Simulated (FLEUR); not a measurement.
# Magnetic state of EuZn2Sb2 from several starts, part 2 of 3

Aim: find out whether EuZn2Sb2 carries moments, and which collinear order costs least.

FLEUR MaX-R8.1; PBE with U = 6 eV on Eu f; all-electron FLAPW, Dirac cores, scalar-relativistic bands.

So far. Step 2 (Start 1: ferro +): After 19 cycles the largest moment stands at 6.96 μB.

## Step 3: Start 2: antiferro q=(0,1/2,0) +-

Reversing part of the moments tests the sign of the couplings between them.

The cell is doubled to 10 atoms to hold this order. The mesh is halved along the doubled vector, so that both cells sample the same points. The k list default-1 (kpts.xml, not shown) is a Γ-centred 8×4×4 mesh.

Input file inp.xml:

```
<?xml version="1.0" encoding="UTF-8" standalone="no"?>
<fleurInput fleurInputVersion="0.39">
   <comment>
      EuZn2Sb2
   </comment>
   <calculationSetup>
      <cutoffs Kmax="3.6" Gmax="10.8" GmaxXC="10.8" numbands="0"/>
      <scfLoop itmax="120" minDistance="0.0001" maxIterBroyd="15" imix="Anderson" alpha="0.05" precondParam="0.0" spinf="2.0" sdNocoIR="T"/>
      <coreElectrons ctail="T" frcor="F" kcrel="0" coretail_lmax="0"/>
      <xcFunctional name="pbe" relativisticCorrections="F"/>
      <magnetism jspins="2"/>
      <soc l_soc="F" theta="0.0" phi="0.0" spav="F"/>
      <expertModes spex="0" secvar="F"/>
      <geometryOptimization l_f="F" forcealpha="1.0" forcemix="BFGS" epsdisp="0.00001" epsforce="0.00001"/>
      <ldaU l_linMix="F" mixParam="0.05" spinf="1.0"/>
   </calculationSetup>
   <cell>
      <bzIntegration valenceElectrons="142.0" mode="hist" fermiSmearingEnergy="0.00183747">
         <kPointListSelection listName="default-1"/>
         <xi:include xmlns:xi="http://www.w3.org/2001/XInclude" href="kpts.xml"> </xi:include>
      </bzIntegration>
      <xi:include xmlns:xi="http://www.w3.org/2001/XInclude" href="sym.xml"> </xi:include>
      <bulkLattice scale="1.0">
         <bravaisMatrix>
            <row-1>    8.5242999246718174     0.0000000000566918     0.0000000000000000</row-1>
            <row-2>   -8.5242999247852005    14.7645205686977548     0.0000000000000000</row-2>
            <row-3>    0.0000000000000000     0.0000000000000000    14.2155519831641506</row-3>
         </bravaisMatrix>
      </bulkLattice>
   </cell>
   <atomSpecies>
      <species name="Europium (7.000" element="Eu" atomicNumber="63">
         <mtSphere radius="2.8" gridPoints="925" logIncrement="0.014"/>
         <atomicCutoffs lmax="10" lnonsphr="8"/>
         <electronConfig flipSpins="F">
            <coreConfig>(1s1/2) (2s1/2) (2p1/2) (2p3/2) (3s1/2) (3p1/2) (3p3/2) (4s1/2) (3d3/2) (3d5/2) (4p1/2) (4p3/2) (4d3/2) (4d5/2)</coreConfig>
            <valenceConfig>(5s1/2) (5p1/2) (5p3/2) (6s1/2) (4f5/2) (4f7/2)</valenceConfig>
            <stateOccupation state="(4f5/2)" spinUp="3.0" spinDown="0.0"/>
            <stateOccupation state="(4f7/2)" spinUp="4.0" spinDown="0.0"/>
         </electronConfig>
         <energyParameters s="6" p="6" d="5" f="4"/>
         <ldaU l="3" U="6.0" J="0.0" l_amf="F"/>
         <lo type="SCLO" l="0" n="5" eDeriv="0"/>
         <lo type="SCLO" l="1" n="5" eDeriv="0"/>
      </species>
      <species name="Europium (-7.000" element="Eu" atomicNumber="63">
         <mtSphere radius="2.8" gridPoints="925" logIncrement="0.014"/>
         <atomicCutoffs lmax="10" lnonsphr="8"/>
         <electronConfig flipSpins="F">
            <coreConfig>(1s1/2) (2s1/2) (2p1/2) (2p3/2) (3s1/2) (3p1/2) (3p3/2) (4s1/2) (3d3/2) (3d5/2) (4p1/2) (4p3/2) (4d3/2) (4d5/2)</coreConfig>
            <valenceConfig>(5s1/2) (5p1/2) (5p3/2) (6s1/2) (4f5/2) (4f7/2)</valenceConfig>
            <stateOccupation state="(4f5/2)" spinUp="0.0" spinDown="3.0"/>
            <stateOccupation state="(4f7/2)" spinUp="0.0" spinDown="4.0"/>
         </electronConfig>
         <energyParameters s="6" p="6" d="5" f="4"/>
         <ldaU l="3" U="6.0" J="0.0" l_amf="F"/>
         <lo type="SCLO" l="0" n="5" eDeriv="0"/>
         <lo type="SCLO" l="1" n="5" eDeriv="0"/>
      </species>
      <species name="Zinc (Zn)" element="Zn" atomicNumber="30">
         <mtSphere radius="2.49" gridPoints="823" logIncrement="0.015"/>
         <atomicCutoffs lmax="10" lnonsphr="8"/>
         <electronConfig flipSpins="F">
            <coreConfig>(1s1/2) (2s1/2) (2p1/2) (2p3/2) (3s1/2) (3p1/2) (3p3/2)</coreConfig>
            <valenceConfig>(4s1/2) (3d3/2) (3d5/2)</valenceConfig>
         </electronConfig>
         <energyParameters s="4" p="4" d="3" f="4"/>
      </species>
      <species name="Antimony (Sb)" element="Sb" atomicNumber="51">
         <mtSphere radius="2.49" gridPoints="823" logIncrement="0.016"/>
         <atomicCutoffs lmax="10" lnonsphr="8"/>
         <electronConfig flipSpins="F">
            <coreConfig>(1s1/2) (2s1/2) (2p1/2) (2p3/2) (3s1/2) (3p1/2) (3p3/2) (4s1/2) (3d3/2) (3d5/2) (4p1/2) (4p3/2)</coreConfig>
            <valenceConfig>(5s1/2) (4d3/2) (4d5/2) (5p1/2) (5p3/2)</valenceConfig>
            <stateOccupation state="(5p1/2)" spinUp="0.500000" spinDown="0.500000"/>
            <stateOccupation state="(5p3/2)" spinUp="1.000000" spinDown="1.000000"/>
         </electronConfig>
         <energyParameters s="5" p="5" d="5" f="4"/>
         <lo type="SCLO" l="2" n="4" eDeriv="0"/>
      </species>
   </atomSpecies>
   <atomGroups>
      <atomGroup species="Europium (7.000">
         <relPos label="                   1">.0000000000 .0000000000 .0000000000</relPos>
         <force calculate="T" relaxXYZ="TTT"/>
      </atomGroup>
      <atomGroup species="Europium (-7.000">
         <relPos label="                   2">.0000000000 1.000/2.000 .0000000000</relPos>
         <force calculate="T" relaxXYZ="TTT"/>
      </atomGroup>
      <atomGroup species="Zinc (Zn)">
         <relPos label="                   3">-1.000/3.000 1.000/6.000 .3615029900</relPos>
         <relPos label="                   6">1.000/3.000 -1.000/6.000 -.3615029900</relPos>
         <force calculate="T" relaxXYZ="TTT"/>
      </atomGroup>
      <atomGroup species="Zinc (Zn)">
         <relPos label="                   4">-1.000/3.000 -1.000/3.000 .3615029900</relPos>
         <relPos label="                   5">1.000/3.000 1.000/3.000 -.3615029900</relPos>
         <force calculate="T" relaxXYZ="TTT"/>
      </atomGroup>
      <atomGroup species="Antimony (Sb)">
         <relPos label="                   7">-1.000/3.000 1.000/6.000 -.2674256700</relPos>
         <relPos label="                  10">1.000/3.000 -1.000/6.000 .2674256700</relPos>
         <force calculate="T" relaxXYZ="TTT"/>
      </atomGroup>
      <atomGroup species="Antimony (Sb)">
         <relPos label="                   8">-1.000/3.000 -1.000/3.000 -.2674256700</relPos>
         <relPos label="                   9">1.000/3.000 1.000/3.000 .2674256700</relPos>
         <force calculate="T" relaxXYZ="TTT"/>
      </atomGroup>
   </atomGroups>
   <output dos="F" band="F" slice="F">
      <bandDOS minEnergy="-.5*Htr" maxEnergy="0.5*Htr" sigma="0.015" storeEVData="T"/>
      <plotting iplot="0" polar="F">
         <plot TwoD="T" vec1="  1.0  0.0  0.0" vec2="  0.0  1.0  0.0" vec3="  0.0  0.0  1.0" zero="  0.0  0.0  0.0" file="plot"/>
      </plotting>
      <moessbauerParams electricFieldGradient="F" isomerShift="F" coreHyperfine="F" valenceHyperfine="F"/>
   </output>
</fleurInput>
```

Input file crystal.txt:

```
EuZn2Sb2
&input film=F cartesian=F /
4.51086525910  0.00000000003  0.00000000000
-4.51086525916  7.81304781497  0.00000000000
0.00000000000  0.00000000000  7.52254615000
1.8897261246
1.0 1.0 1.0

10
63 0.00000000000  0.00000000000  0.00000000000 : 7.000
63 0.00000000000  0.50000000000  0.00000000000 : -7.000
30 0.66666666500  0.16666666500  0.36150299000
30 0.66666666500  0.66666666500  0.36150299000
30 0.33333333500  0.33333333500  0.63849701000
30 0.33333333500  0.83333333500  0.63849701000
51 0.66666666500  0.16666666500  0.73257433000
51 0.66666666500  0.66666666500  0.73257433000
51 0.33333333500  0.33333333500  0.26742567000
51 0.33333333500  0.83333333500  0.26742567000

&kpt div1=8 div2=4 div3=4 gamma=T /
```

The run is started by

```sh
$ OMP_NUM_THREADS=1 inpgen -f crystal.txt > inpgen.log  # inp.xml is then edited as shown
$ OMP_NUM_THREADS=1 mpirun -n 4 fleur_MPI > fleur.log
```

The program printed:

```text
[banner, memory and clock lines left out]
Welcome to FLEUR        (www.flapw.de)
      MaX-Release 8.1          (www.max-centre.eu)

 ========== k-point set info ==========
 Selected k-point list: default-1
 k-point list type: mesh
 8 x 4 x 4
 Number of k points: 68

 ------------Calculation Setup---------------------------
 Number of PE/node        :            4
 Number of OMP-threads    :            1
 k-points in parallel     :            4
 pe's per k-point         :            1
 No of k-point loops      :           17
 Eigenvalue solver        :       lapack
 Number of basis functions:         1540
 Approximate size of matrices (H+S) per k-point:         0.035 GB
 Iteration:     1   Distance:       6.11202129 me/bohr^3
 Iteration:     2   Distance:       5.19245380 me/bohr^3
 Iteration:     3   Distance:       3.17866329 me/bohr^3
 Iteration:     4   Distance:       1.75485058 me/bohr^3
 Iteration:     5   Distance:       0.89663054 me/bohr^3
 Iteration:     6   Distance:       0.55907767 me/bohr^3
 Iteration:     7   Distance:       0.54148350 me/bohr^3
 Iteration:     8   Distance:       0.16675574 me/bohr^3
 Iteration:     9   Distance:       0.04289767 me/bohr^3
 Iteration:    10   Distance:       0.03705487 me/bohr^3
 Iteration:    11   Distance:       0.01125977 me/bohr^3
 Iteration:    12   Distance:       0.00930275 me/bohr^3
 Iteration:    13   Distance:       0.00525174 me/bohr^3
 Iteration:    14   Distance:       0.00119356 me/bohr^3
 Iteration:    15   Distance:       0.00097874 me/bohr^3
 Iteration:    16   Distance:       0.00094274 me/bohr^3
 Iteration:    17   Distance:       0.00046450 me/bohr^3
 Iteration:    18   Distance:       0.00018301 me/bohr^3
 Iteration:    19   Distance:       0.00013945 me/bohr^3
 Iteration:    20   Distance:       0.00005392 me/bohr^3

 ********************************************************************
 Run finished successfully
 Stop message:
   all done
 ********************************************************************

--- out.xml (last complete iteration) ---
<iteration numberForCurrentRun="   20" overallNumber="   20">
         [... left out ...]
         <bandgap value="0.0000000000" units="eV"/>
         <sumValenceSingleParticleEnergies value="-38.9398099616" units="Htr"/>
         <FermiEnergy value="0.2369317999" units="Htr"/>
         <valenceDensity>
            <mtCharges spin="1">
               <mtCharge atomType="1" total="11.0576307" s="1.0434134" p="2.9262777" d="0.1990702" f="6.8876037"/>
               <mtCharge atomType="2" total="4.0882815" s="1.0327564" p="2.8951234" d="0.1474383" f="0.0117307"/>
               <mtCharge atomType="3" total="5.5250783" s="0.3358057" p="0.2638485" d="4.9176556" f="0.0061600"/>
               <mtCharge atomType="4" total="5.5220134" s="0.3353052" p="0.2610875" d="4.9178407" f="0.0061703"/>
               <mtCharge atomType="5" total="6.4224334" s="0.6171604" p="0.8207202" d="4.9791008" f="0.0043204"/>
               <mtCharge atomType="6" total="6.4246447" s="0.6181222" p="0.8226647" d="4.9785392" f="0.0042091"/>
            </mtCharges>
            <mtCharges spin="2">
               <mtCharge atomType="1" total="4.0882815" s="1.0327564" p="2.8951234" d="0.1474383" f="0.0117307"/>
               <mtCharge atomType="2" total="11.0576307" s="1.0434134" p="2.9262777" d="0.1990702" f="6.8876037"/>
               <mtCharge atomType="3" total="5.5220134" s="0.3353052" p="0.2610875" d="4.9178407" f="0.0061703"/>
               <mtCharge atomType="4" total="5.5250783" s="0.3358057" p="0.2638485" d="4.9176556" f="0.0061600"/>
               <mtCharge atomType="5" total="6.4246447" s="0.6181222" p="0.8226647" d="4.9785392" f="0.0042091"/>
               <mtCharge atomType="6" total="6.4224334" s="0.6171604" p="0.8207202" d="4.9791008" f="0.0043204"/>
            </mtCharges>
            <spinDependentCharge spin="1" total="71.0000000" interstitial="8.0657483" mtSpheres="62.9342517"/>
            <spinDependentCharge spin="2" total="71.0000000" interstitial="8.0657483" mtSpheres="62.9342517"/>
            <totalCharge value="142.0000000000"/>
         </valenceDensity>
         [... left out ...]
         <magneticMomentsInMTSpheres units="muBohr">
            <globalMagMoment atomType="1" vec="0.00000   0.00000   6.96935"/>
            <localMagMoment atomType="1" vec="0.00000   0.00000   6.96935"/>
            <globalMagMoment atomType="2" vec="0.00000   0.00000  -6.96935"/>
            <localMagMoment atomType="2" vec="0.00000   0.00000  -6.96935"/>
            <globalMagMoment atomType="3" vec="0.00000   0.00000   0.00306"/>
            <localMagMoment atomType="3" vec="0.00000   0.00000   0.00306"/>
            <globalMagMoment atomType="4" vec="0.00000   0.00000  -0.00306"/>
            <localMagMoment atomType="4" vec="0.00000   0.00000  -0.00306"/>
            <globalMagMoment atomType="5" vec="0.00000   0.00000  -0.00221"/>
            <localMagMoment atomType="5" vec="0.00000   0.00000  -0.00221"/>
            <globalMagMoment atomType="6" vec="0.00000   0.00000   0.00221"/>
            <localMagMoment atomType="6" vec="0.00000   0.00000   0.00221"/>
         </magneticMomentsInMTSpheres>
         [... left out ...]
         <totalEnergy value="   -54824.1814128630" units="Htr">
            <sumOfEigenvalues value="   -33167.6832311868">
               <coreElectrons value="-33128.7434212252"/>
               <valenceElectrons value="-38.9398099616"/>
            </sumOfEigenvalues>
            <densityCoulombPotentialIntegral value="-89552.3078232166"/>
            <densityEffectivePotentialIntegral value="-91453.7550865656"/>
            <chargeDenXCDenIntegral value="-1457.3174777922"/>
            <FockExchangeEnergyValence value="0.0000000000"/>
            <FockExchangeEnergyCore value="0.0000000000"/>
         [... left out ...]
            <dftUCorrection value="-1.4943120969"/>
            <tkbTimesEntropy value="0.0001385261"/>
            <freeEnergy value="-54824.1815513892"/>
            <extrapolationTo0K value="-54824.1814821261"/>
         </totalEnergy>
         <ldaUDensityMatrix>
            <densityMatrixFor spin="1" atomType="1" uIndex="1" l="3" U="6.00000000" J="0.00000000">
               (+0.98412,+0.00000) (+0.00000,+0.00009) (+0.00003,+0.00000) (+0.00000,-0.00038) (-0.00004,+0.00000) (+0.00000,-0.00001) (-0.00074,+0.00000)
               (+0.00000,-0.00009) (+0.98408,+0.00000) (+0.00000,+0.00010) (+0.00002,+0.00000) (+0.00000,-0.00131) (+0.00001,+0.00000) (+0.00000,+0.00001)
               (+0.00003,+0.00000) (+0.00000,-0.00010) (+0.98322,+0.00000) (+0.00000,+0.00001) (+0.00007,+0.00000) (+0.00000,+0.00131) (-0.00004,+0.00000)
               (+0.00000,+0.00038) (+0.00002,+0.00000) (+0.00000,-0.00001) (+0.98476,+0.00000) (+0.00000,-0.00001) (+0.00002,+0.00000) (+0.00000,+0.00038)
               (-0.00004,+0.00000) (+0.00000,+0.00131) (+0.00007,+0.00000) (+0.00000,+0.00001) (+0.98322,+0.00000) (+0.00000,-0.00010) (+0.00003,+0.00000)
               (+0.00000,+0.00001) (+0.00001,+0.00000) (+0.00000,-0.00131) (+0.00002,+0.00000) (+0.00000,+0.00010) (+0.98408,+0.00000) (+0.00000,-0.00009)
               (-0.00074,+0.00000) (+0.00000,-0.00001) (-0.00004,+0.00000) (+0.00000,-0.00038) (+0.00003,+0.00000) (+0.00000,+0.00009) (+0.98412,+0.00000)
            </densityMatrixFor>
            <densityMatrixFor spin="1" atomType="2" uIndex="2" l="3" U="6.00000000" J="0.00000000">
               (+0.00114,+0.00000) (+0.00000,-0.00001) (+0.00001,+0.00000) (+0.00000,+0.00080) (-0.00001,+0.00000) (+0.00000,-0.00001) (+0.00029,+0.00000)
               (+0.00000,+0.00001) (+0.00275,+0.00000) (+0.00000,-0.00001) (-0.00001,+0.00000) (+0.00000,+0.00049) (+0.00001,+0.00000) (+0.00000,+0.00001)
               (+0.00001,+0.00000) (+0.00000,+0.00001) (+0.00136,+0.00000) (+0.00000,-0.00001) (+0.00001,+0.00000) (+0.00000,-0.00049) (-0.00001,+0.00000)
               (+0.00000,-0.00080) (-0.00001,+0.00000) (+0.00000,+0.00001) (+0.00122,+0.00000) (+0.00000,+0.00001) (-0.00001,+0.00000) (+0.00000,-0.00080)
[... rest left out ...]
```

Wall time 27 min (4 MPI ranks of Intel Xeon Platinum 8259CL at 2.50GHz (Skylake/Cascade Lake), shared host); peak memory 1.6 GiB; 1.8 h of CPU time.

Spin moment in the muffin-tin sphere by atom:

| atom | spin moment in the muffin-tin sphere (μB) |
| --- | --- |
| Eu1 | 6.97 |
| Eu2 | -6.97 |
| Zn3 | 0.00 |
| Zn4 | 0.00 |
| Zn5 | 0.00 |
| Zn6 | 0.00 |
| Sb7 | 0.00 |
| Sb8 | 0.00 |
| Sb9 | 0.00 |
| Sb10 | 0.00 |

This step gave:

- free energy: -1491841.9798 eV
- program's band gap on this mesh (in a metal only a level spacing): 0 eV
- magnetization: 0 μB
- final state: antiferromagnetic

It lies 0.975 meV a seeded atom under the first start, and its largest moment is 6.97 μB against 6.96 μB.

(Continued in part 3 of 3.)

[Logs and program files are shortened in this print: banners, set-up blocks, solver, clock and traceback lines can be left out without a mark of their own.]

[Logs are printed without paths, hosts, clocks, repeated set-up lines and the standing remarks that a program may print on its own settings, such as how far it seeks lower states.]

[Hosts, paths, dates, database ids (printed as entryN), source tags and the programs' standing remarks are cut or masked in the printed files.]

[Where a cell is said to come from a database of computed structures, the database is the Materials Project.]
